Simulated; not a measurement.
**Optical spectrum of MgTe, level by level**

Settings are changed, step by step, from a base run on MgTe.

Method: DFT, PBE, plane-wave PAW, default files, scalar-relativistic, independent-particle optical response without local fields.

In doubt: masses and optical values from hybrid runs of this build are listed as unsure, which bears on optical spectra.

## 1. The starting structure

It takes space group F-43m (No. 216, cubic). Conventional cell: a = 6.464 Å, b = 6.464 Å, c = 6.464 Å, α = 90.00°, β = 90.00°, γ = 90.00°. Nearest to Te lie 4 Mg at 2.80 Å. Nearest to Mg lie 4 Te at 2.80 Å. Farther neighbours and most contacts between anions are not listed.

## 2. Spectrum

The spectrum is a sum over vertical transitions between filled and empty bands at the fixed density, so many empty bands are needed.

The input, input.yaml:

```yaml
crystal:
  lattice:
    - [0.0, 3.2319988239, 3.2319988239]
    - [3.2319988239, 0.0, 3.2319988239]
    - [3.2319988239, 3.2319988239, 0.0]
  atoms:
    - { symbol: Te, position: [0.25, 0.25, 0.25] }
    - { symbol: Mg, position: [0.0, 0.0, 0.0] }
kpoints:
  mp_grid: { grid: [6, 6, 6] }
scf:
  occupations: { method: fixed }
hamiltonian:
  xc: pbe
  pseudopotentials: { kind: paw }
output:
  optics:
    e_range: [0, 20]
    de: 0.05
    sigma: 0.1
    nscf_kmesh: { grid: [8, 8, 8] }
    bands: { spectra_wanted_up_to: 20 }
```

Started as:

```bash
$ dft run input.yaml --threads 4 --pin off --max-ram 8192MiB --backend cpu --events-out ev --progress --plain --runs-dir out
```

Numbers of over 12 decimals in the logs are rounded to 6 here.

What it wrote:

```text
[...]
Crystal: 2 atoms, lattice volume = 67.522 Å³
Basis set: ecut = 420 eV, 1363 PW (Γ)
Bands: 17, of which v1, the nominal top of the filled ones, is band 13 counted from 1 (12 counted from 0)
[...]
Space group: F-43m (ITA 216), of the structure as read, at distance tolerance 4.1e-5 Å
k-points: 16 of 216 (time reversal used)
[...]
preconditioner: auto → none  [insulator: Δε(μ)=2.409 eV  Ē_g=9.136 eV  n_scr=14 (ndim 8)  ℏωp=12.8 eV  f_vac=0.114  ε∞_Penn≈3.0]
[...]
SCF 1 converged in 7 iterations: F = -8905.518861 eV  dr2 = 9.13e-12
[...]
SCF converged after 7 iterations
Free energy (F): -8905.518861 eV
[...]
Fermi energy:    4.300827 eV
[...]
(head of the table of spectra)
# eps_inf(xx yy zz) = 6.053335 6.053335 6.053335
# eps_inf_bands = all
# eps_inf_summed_bands(xx yy zz) = 6.016551 6.016551 6.016551
# eps_inf_completed(xx yy zz) = 6.053335 6.053335 6.053335
# k_sum = mesh_cells
# eps2_relative_error = 0.0013
# eps_inf_relative_error = 0.0037
# f_sum_n_eff(xx yy zz) = 14.511606 14.511606 14.511606 of n_electrons = 26.000000
# f_sum_n_eff_momentum_only(xx yy zz) = 8.188392 8.188392 8.188392
# n_bands = 44
# n_bands_set_by = photon_energy
# valid_up_to_ev = 28.460366
# evaluated_top_ev = 107.350000
# all_electron_strengths = true
# band_completion = completed
# lanczos_steps = 6
# wanted_up_to_ev = 20.000000
# change_inside_cells = 0.0003 (estimated)
```

Run time: 8.8 s. Hardware: 4 threads of Intel Xeon Platinum 8259CL at 2.50GHz (Skylake/Cascade Lake), shared host; peak memory 0.93 GiB; 32 s of CPU time.

Numbers from this step:

```
electronic dielectric constant ε∞, mean over x, y and z (by symmetry where fewer were run)                                                          : 6.053
absorption onset, first axis (α over 10⁴ cm⁻¹, or the direct gap if that lies higher)                                                               : 2.451 eV
main peak of Im epsilon, first axis                                                                                                                 : 4.625 eV
centre of weight of the strongest loss peak in the window                                                                                           : 13.83 eV
photocurrent from vertical transitions in a film 500 nm thick on a perfect mirror (two passes), AM1.5G, no front reflection, all carriers collected : 6.629 mA/cm²
least direct gap on the mesh                                                                                                                        : 2.420 eV
bands summed                                                                                                                                        : 44
spectra valid up to                                                                                                                                 : 28.46 eV
program's estimate of the k-sum error in Im epsilon                                                                                                 : 0.13 %
electrons in the f-sum                                                                                                                              : 14.51
```

The Im ε, any direction by photon energy; read off at these points:

```
photon energy (eV)  Im ε, any direction
              2.00                    0
              2.50                0.363
              3.00                 1.06
              3.50                 2.02
              4.00                 7.46
              4.50                 17.5
              4.60                 21.7
              5.00                 11.0
              5.50                 6.42
              6.00                 9.97
              6.50                 6.56
              7.00                 4.05
              7.50                 3.14
              8.00                 2.49
              8.50                 1.96
              9.00                 1.34
              9.50                 1.03
             10.00                0.945
             10.50                0.602
             11.00                0.486
             11.50                0.431
             12.00                0.444
             12.50                0.410
             13.00                0.409
             13.50                0.389
             14.00                0.320
             14.50                0.455
             15.00                0.314
             15.50                0.255
             16.00                0.228
             16.50                0.219
             17.00                0.189
             17.50                0.170
             18.00                0.159
             18.50                0.137
             19.00                0.117
             19.50                0.121
             20.00                0.110
```

## 3. Base functional on a coarse mesh, 6×6×6

To tell the functional's effect from that of the sum over k, the base functional is repeated as a sum at the points of a coarse mesh.

input.yaml, the sections that differ from step 2:

```yaml
kpoints:
  mp_grid: { grid: [5, 5, 5] }
scf:
  occupations: { method: fixed }
  n_extra_bands: 12
output:
  optics:
    e_range: [0, 12]
    de: 0.05
    sigma: 0.2
    nscf_kmesh: { grid: [6, 6, 6] }
    kdotp_interpolation: "off"
    bands: scf
# crystal, hamiltonian: as in step 2
```

What it wrote:

```text
[...]
Crystal: 2 atoms, lattice volume = 67.522 Å³
Basis set: ecut = 420 eV, 1363 PW (Γ)
Bands: 25, of which v1, the nominal top of the filled ones, is band 13 counted from 1 (12 counted from 0)
[...]
k-points: 10 of 125 (time reversal used)
[...]
SCF 1 converged in 7 iterations: F = -8905.514007 eV  dr2 = 7.49e-12
[...]
SCF converged after 7 iterations
Free energy (F): -8905.514007 eV
[...]
Fermi energy:    4.304025 eV
[...]
(head of the table of spectra)
# eps_inf(xx yy zz) = 6.164592 6.164592 6.164592
# eps_inf_bands = summed_by_request
# eps_inf_summed_bands(xx yy zz) = 6.164592 6.164592 6.164592
# k_sum = mesh_points (output.optics.kdotp_interpolation: off)
# eps_inf_relative_error = 0.0555
# f_sum_n_eff(xx yy zz) = 9.259800 9.259800 9.259800 of n_electrons = 26.000000
# f_sum_n_eff_momentum_only(xx yy zz) = 7.162031 7.162031 7.162031
# n_bands = 25
# valid_up_to_ev = 14.364806
# evaluated_top_ev = 96.450000
# all_electron_strengths = true
```

It took 1.9 s on 4 threads; peak memory 0.54 GiB.

This step gave:

| Item | Value |
| --- | --- |
| electronic dielectric constant ε∞, mean over x, y and z (by symmetry where fewer were run) | 6.165 |
| least direct gap on the mesh | 2.419 eV |
| bands summed | 25 |
| spectra valid up to | 14.36 eV |
| electrons in the f-sum | 9.260 |

The sum runs over mesh points 0.28 Å⁻¹ apart with no interpolation, so peaks are partly noise of the mesh and static values carry its error.

The runs together. Table of Im ε by photon energy; read off at these points:

```
photon energy (eV)  base run  base functional on a coarse mesh, 6×6×6
               1.0         0                                        0
               2.0         0                                   0.0212
               3.0      1.06                                   0.0650
               4.0      7.46                                     3.04
               4.5      17.5                                     26.4
               4.6      21.7                                     23.7
               5.0      11.0                                     4.05
               6.0      9.97                                     12.6
               7.0      4.05                                     3.38
               8.0      2.49                                     2.37
               9.0      1.34                                     1.76
              10.0     0.945                                     1.25
              11.0     0.486                                    0.695
              12.0     0.444                                    0.383
              13.0     0.409                                        -
              14.0     0.320                                        -
              15.0     0.314                                        -
              16.0     0.228                                        -
              17.0     0.189                                        -
              18.0     0.159                                        -
              19.0     0.117                                        -
              20.0     0.110                                        -
```

ε∞ goes from 6.05 to 6.16 and the least direct gap stays at 2.42 eV, in 21 % of the base run's time. The lines are 0.2 eV wide here and 0.1 eV there, which moves peaks by itself. This run lacks the estimate for the higher bands; the summed bands alone gave 6.02 in the other.

## 4. Hybrid HSE06

With a share of exact exchange the empty bands move up; the electron-hole attraction is still left out at this level.

This step: DFT, HSE06, plane-wave PAW, default files, scalar-relativistic, independent-particle optical response without local fields.

Changes to input.yaml since step 3:

```diff
@@ -14,3 +14,3 @@
 hamiltonian:
-  xc: pbe
+  xc: hse06
   pseudopotentials: { kind: paw }
@@ -22,3 +22,2 @@
     nscf_kmesh: { grid: [6, 6, 6] }
-    kdotp_interpolation: "off"
     bands: scf
```

What it wrote:

```text
[...]
Crystal: 2 atoms, lattice volume = 67.522 Å³
Basis set: ecut = 420 eV, 1363 PW (Γ)
Bands: 25, of which v1, the nominal top of the filled ones, is band 13 counted from 1 (12 counted from 0)
[...]
k-points: 10 of 125 (time reversal used)
[...]
SCF 4 converged in 3 iterations: F = -8910.478725 eV  dr2 = 4.71e-12
[...]
Free energy (F): -8910.478725 eV
[...]
Fermi energy:    3.765267 eV
[...]
(head of the table of spectra)
# eps_inf(xx yy zz) = 5.007154 5.007154 5.007154
# eps_inf_bands = summed_by_request
# eps_inf_summed_bands(xx yy zz) = 5.007154 5.007154 5.007154
# k_sum = mesh_points (a hybrid's exchange is known at the k-points alone)
# f_sum_n_eff(xx yy zz) = 10.227447 10.227447 10.227447 of n_electrons = 26.000000
# f_sum_n_eff_momentum_only(xx yy zz) = 6.321817 6.321817 6.321817
# n_bands = 25
# valid_up_to_ev = 9.523879
# loss_band_truncation_warned_of = loss_summed_bands_xx loss_summed_bands_yy loss_summed_bands_zz
# evaluated_top_ev = 103.000000
# all_electron_strengths = true
```

Elapsed: 4.8 min, on 4 threads; peak memory 1.5 GiB; 18 min of CPU time.

Read-outs, printed or worked out from the files:

```
electronic dielectric constant ε∞, mean over x, y and z (by symmetry where fewer were run) : 5.007
least direct gap on the mesh                                                               : 3.274 eV
spectra valid up to                                                                        : 9.524 eV
electrons in the f-sum                                                                     : 10.23
```

The sum runs over mesh points 0.28 Å⁻¹ apart with no interpolation, so peaks are partly noise of the mesh and static values carry its error.

The runs together. Table of Im ε by photon energy; read off at these points:

```
photon energy (eV)  yardstick  hybrid HSE06
              1.50          0             0
              2.00     0.0212             0
              2.50       1.46             0
              3.00     0.0650         0.180
              3.50       7.55         0.325
              3.60       8.24        0.0816
              4.00       3.04         0.516
              4.50       26.4          6.68
              5.00       4.05          5.46
              5.40       5.77          22.3
              5.50       7.52          20.2
              6.00       12.6          3.11
              6.50       8.76          7.18
              7.00       3.38          11.4
              7.50       2.48          8.73
              8.00       2.37          3.14
              8.10       2.92          3.69
              8.50       1.39          2.45
              9.00       1.76          2.08
              9.50      0.889          1.54
             10.00       1.25             -
             10.50      0.488             -
             11.00      0.695             -
             11.50      0.373             -
             12.00      0.383             -
```

Against “base functional on a coarse mesh, 6×6×6”: ε∞ goes from 6.16 to 5.01 and the least direct gap goes from 2.42 to 3.27 eV, at 155 times that run's time.

## 5. Functional LDA

The cell stays as it is, so only the potential changes with the functional.

This step: DFT, LDA, plane-wave PAW, default files, scalar-relativistic, independent-particle optical response without local fields.

The input, input.yaml:

```yaml
crystal:
  lattice:
    - [0.0, 3.2319988239, 3.2319988239]
    - [3.2319988239, 0.0, 3.2319988239]
    - [3.2319988239, 3.2319988239, 0.0]
  atoms:
    - { symbol: Te, position: [0.25, 0.25, 0.25] }
    - { symbol: Mg, position: [0.0, 0.0, 0.0] }
kpoints:
  mp_grid: { grid: [6, 6, 6] }
scf:
  occupations: { method: fixed }
hamiltonian:
  xc: lda
  pseudopotentials: { kind: paw }
output:
  optics:
    e_range: [0, 20]
    de: 0.05
    sigma: 0.1
    nscf_kmesh: { grid: [8, 8, 8] }
    bands: { spectra_wanted_up_to: 20 }
```

What it wrote:

```text
[...]
Crystal: 2 atoms, lattice volume = 67.522 Å³
Basis set: ecut = 420 eV, 1363 PW (Γ)
Bands: 17, of which v1, the nominal top of the filled ones, is band 13 counted from 1 (12 counted from 0)
[...]
k-points: 16 of 216 (time reversal used)
[...]
SCF 1 converged in 9 iterations: F = -8730.473134 eV  dr2 = 2.18e-13
[...]
SCF converged after 9 iterations
Free energy (F): -8730.473134 eV
[...]
Fermi energy:    4.049865 eV
[...]
(head of the table of spectra)
# eps_inf(xx yy zz) = 6.341810 6.341810 6.341810
# eps_inf_bands = all
# eps_inf_summed_bands(xx yy zz) = 6.304930 6.304930 6.304930
# eps_inf_completed(xx yy zz) = 6.341810 6.341810 6.341810
# k_sum = mesh_cells
# eps2_relative_error = 0.0013
# eps_inf_relative_error = 0.0037
# f_sum_n_eff(xx yy zz) = 14.595717 14.595717 14.595717 of n_electrons = 26.000000
# f_sum_n_eff_momentum_only(xx yy zz) = 8.203551 8.203551 8.203551
# n_bands = 44
# n_bands_set_by = photon_energy
# valid_up_to_ev = 28.307269
# evaluated_top_ev = 106.550000
# all_electron_strengths = true
# band_completion = completed
# lanczos_steps = 6
# wanted_up_to_ev = 20.000000
# change_inside_cells = 0.0003 (estimated)
```

Wall time 8.7 s (4 threads); peak memory 0.92 GiB; 32 s of CPU time.

Numbers from this step:

```
electronic dielectric constant ε∞, mean over x, y and z (by symmetry where fewer were run)                                                          : 6.342
absorption onset, first axis (α over 10⁴ cm⁻¹, or the direct gap if that lies higher)                                                               : 2.216 eV
main peak of Im epsilon, first axis                                                                                                                 : 4.500 eV
centre of weight of the strongest loss peak in the window                                                                                           : 13.67 eV
photocurrent from vertical transitions in a film 500 nm thick on a perfect mirror (two passes), AM1.5G, no front reflection, all carriers collected : 10.10 mA/cm²
least direct gap on the mesh                                                                                                                        : 2.182 eV
bands summed                                                                                                                                        : 44
spectra valid up to                                                                                                                                 : 28.31 eV
electrons in the f-sum                                                                                                                              : 14.60
```

The Im ε has structure finer than the step of the table below, so its rows give means over 0.5 eV, whole bins alone (the curve runs from 0 to 20 eV). Peaks (eV: height): base run 4.60: 21.7, 6.05: 10.0; functional LDA 4.50: 22.3, 6.00: 10.1.

The runs together. Table of Im ε by photon energy; means over each step:

```
photon energy (eV)  base run  functional LDA
               1.5         0               0
               2.0    9.0e-5          0.0529
               2.5     0.359           0.796
               3.0      1.07            1.42
               3.5      2.97            5.14
               4.0      8.00            9.13
               4.5      16.7            17.8
               5.0      11.4            9.58
               5.5      7.46            7.60
               6.0      9.36            9.37
               6.5      6.85            6.23
               7.0      4.14            3.80
               7.5      2.99            2.84
               8.0      2.47            2.36
               8.5      1.96            1.80
               9.0      1.36            1.29
               9.5      1.03           0.970
              10.0     0.895           0.849
              10.5     0.615           0.566
              11.0     0.482           0.464
              11.5     0.434           0.423
              12.0     0.438           0.424
              12.5     0.424           0.411
              13.0     0.417           0.407
              13.5     0.377           0.371
              14.0     0.345           0.342
              14.5     0.445           0.458
              15.0     0.323           0.325
              15.5     0.257           0.257
              16.0     0.228           0.234
              16.5     0.216           0.221
              17.0     0.187           0.190
              17.5     0.169           0.172
              18.0     0.156           0.159
              18.5     0.134           0.138
              19.0     0.118           0.122
              19.5     0.119           0.123
```

ε∞ goes from 6.05 to 6.34, the least direct gap goes from 2.42 to 2.18 eV, the onset goes from 2.45 to 2.22 eV and the main peak goes from 4.62 to 4.50 eV, at about the same cost.

(Part 1 of 2 ends here.)

[Logs are printed without paths, hosts, clocks, repeated set-up lines and the standing remarks that a program may print on its own settings, such as how far it seeks lower states.]

[Hosts, paths, dates, database ids (printed as entryN), source tags and the programs' standing remarks are cut or masked in the printed files.]
